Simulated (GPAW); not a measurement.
# The Zr L₃ excitation threshold of ZrO2 (Cubic zirconia, Fm-3m) under uniform strain

For each volume the threshold was computed as E(hole) − E(ground) plus the lowest empty eigenvalue of the hole cell (GPAW, PBE, 18-atom cell, total energies on 3×4×4 k points, the eigenvalue on 4×5×5, hole spin-paired). The values are raw (the 2p hole is the L₂/L₃ mean, without spin–orbit splitting); only their change is used. The threshold is the spectrum's zero, where absorption may be weak, not the visible edge.

| volume | ln(V/V₀) | threshold (eV) |
| --- | --- | --- |
| V × 0.94 | -0.06188 | 2243.020 |
| V × 0.97 | -0.03046 | 2243.146 |
| V × 1 | +0.00000 | 2243.260 |
| V × 1.03 | +0.02956 | 2243.363 |
| V × 1.06 | +0.05827 | ? |

The database entry behind the starting cell differs from later determinations by our own check (about 0.5 % short), so it need not match the best structure at ambient conditions.

Fit a straight line in ln(V/V₀), give its slope, and predict the threshold at V × 1.06.

The means of the given rows are x̄ = -0.01570 and Ē = 2243.197 eV. Σ(x − x̄)(E − Ē) = 0.01743 and Σ(x − x̄)² = 0.004645, so the slope is +3.75 eV, and the line passes the given rows within 0.004 eV. At x = +0.05827 it gives 2243.197 + (+3.75) × (+0.07397) = 2243.475 eV. The run gives 2243.460 eV, a miss of +0.015 eV over a total move of +0.440 eV. The slope is the clamped-ion volume deformation potential of the lowest empty level of the hole cell on this mesh (the hole may pull it below the band edge) against the Zr 2p level, with the hole's relaxation included: the threshold rises by 0.038 eV for 1 % of expansion. The charged cell's image error also scales with the cell's size and isn't taken out.

Wall times in the study that this comes from, which may hold more runs than are used here (GPAW, PBE, ZrO2, cutoff 500 eV), all on 4 MPI ranks of Intel Xeon Platinum 8488C (Sapphire Rapids), shared host:

| run | atoms | k-mesh | spectrum's k-mesh | empty bands | core hole | wall time |
| --- | --- | --- | --- | --- | --- | --- |
| SCF | 3 | 8×8×8 | – | – | – | 6.7 s |
| core-level spectrum | 18 | 3×4×4 | 4×5×5 | 149 | FCH | 4.6 min |
| core-level spectrum | 18 | 3×4×4 | 4×5×5 | 142 | FCH | 5.5 min |
| core-level spectrum | 18 | 3×4×4 | 4×5×5 | 146 | FCH | 3.5 min |
| core-level spectrum | 18 | 3×4×4 | 4×5×5 | 153 | FCH | 4.3 min |
| core-level spectrum | 18 | 3×4×4 | 4×5×5 | 156 | FCH | 6.5 min |

[Hosts, paths, dates, database ids (printed as entryN), source tags and the programs' standing remarks are cut or masked in the printed files.]

[Lists of maxima count a maximum above −3 eV only where it reaches 4 % of the highest in the window and stands out from its surroundings by 2 % of it (1.5 % where it reaches 55 %); shoulders and weaker maxima are passed over, and of the rest the first, up to two pre-edge ones and the few strongest are named.]
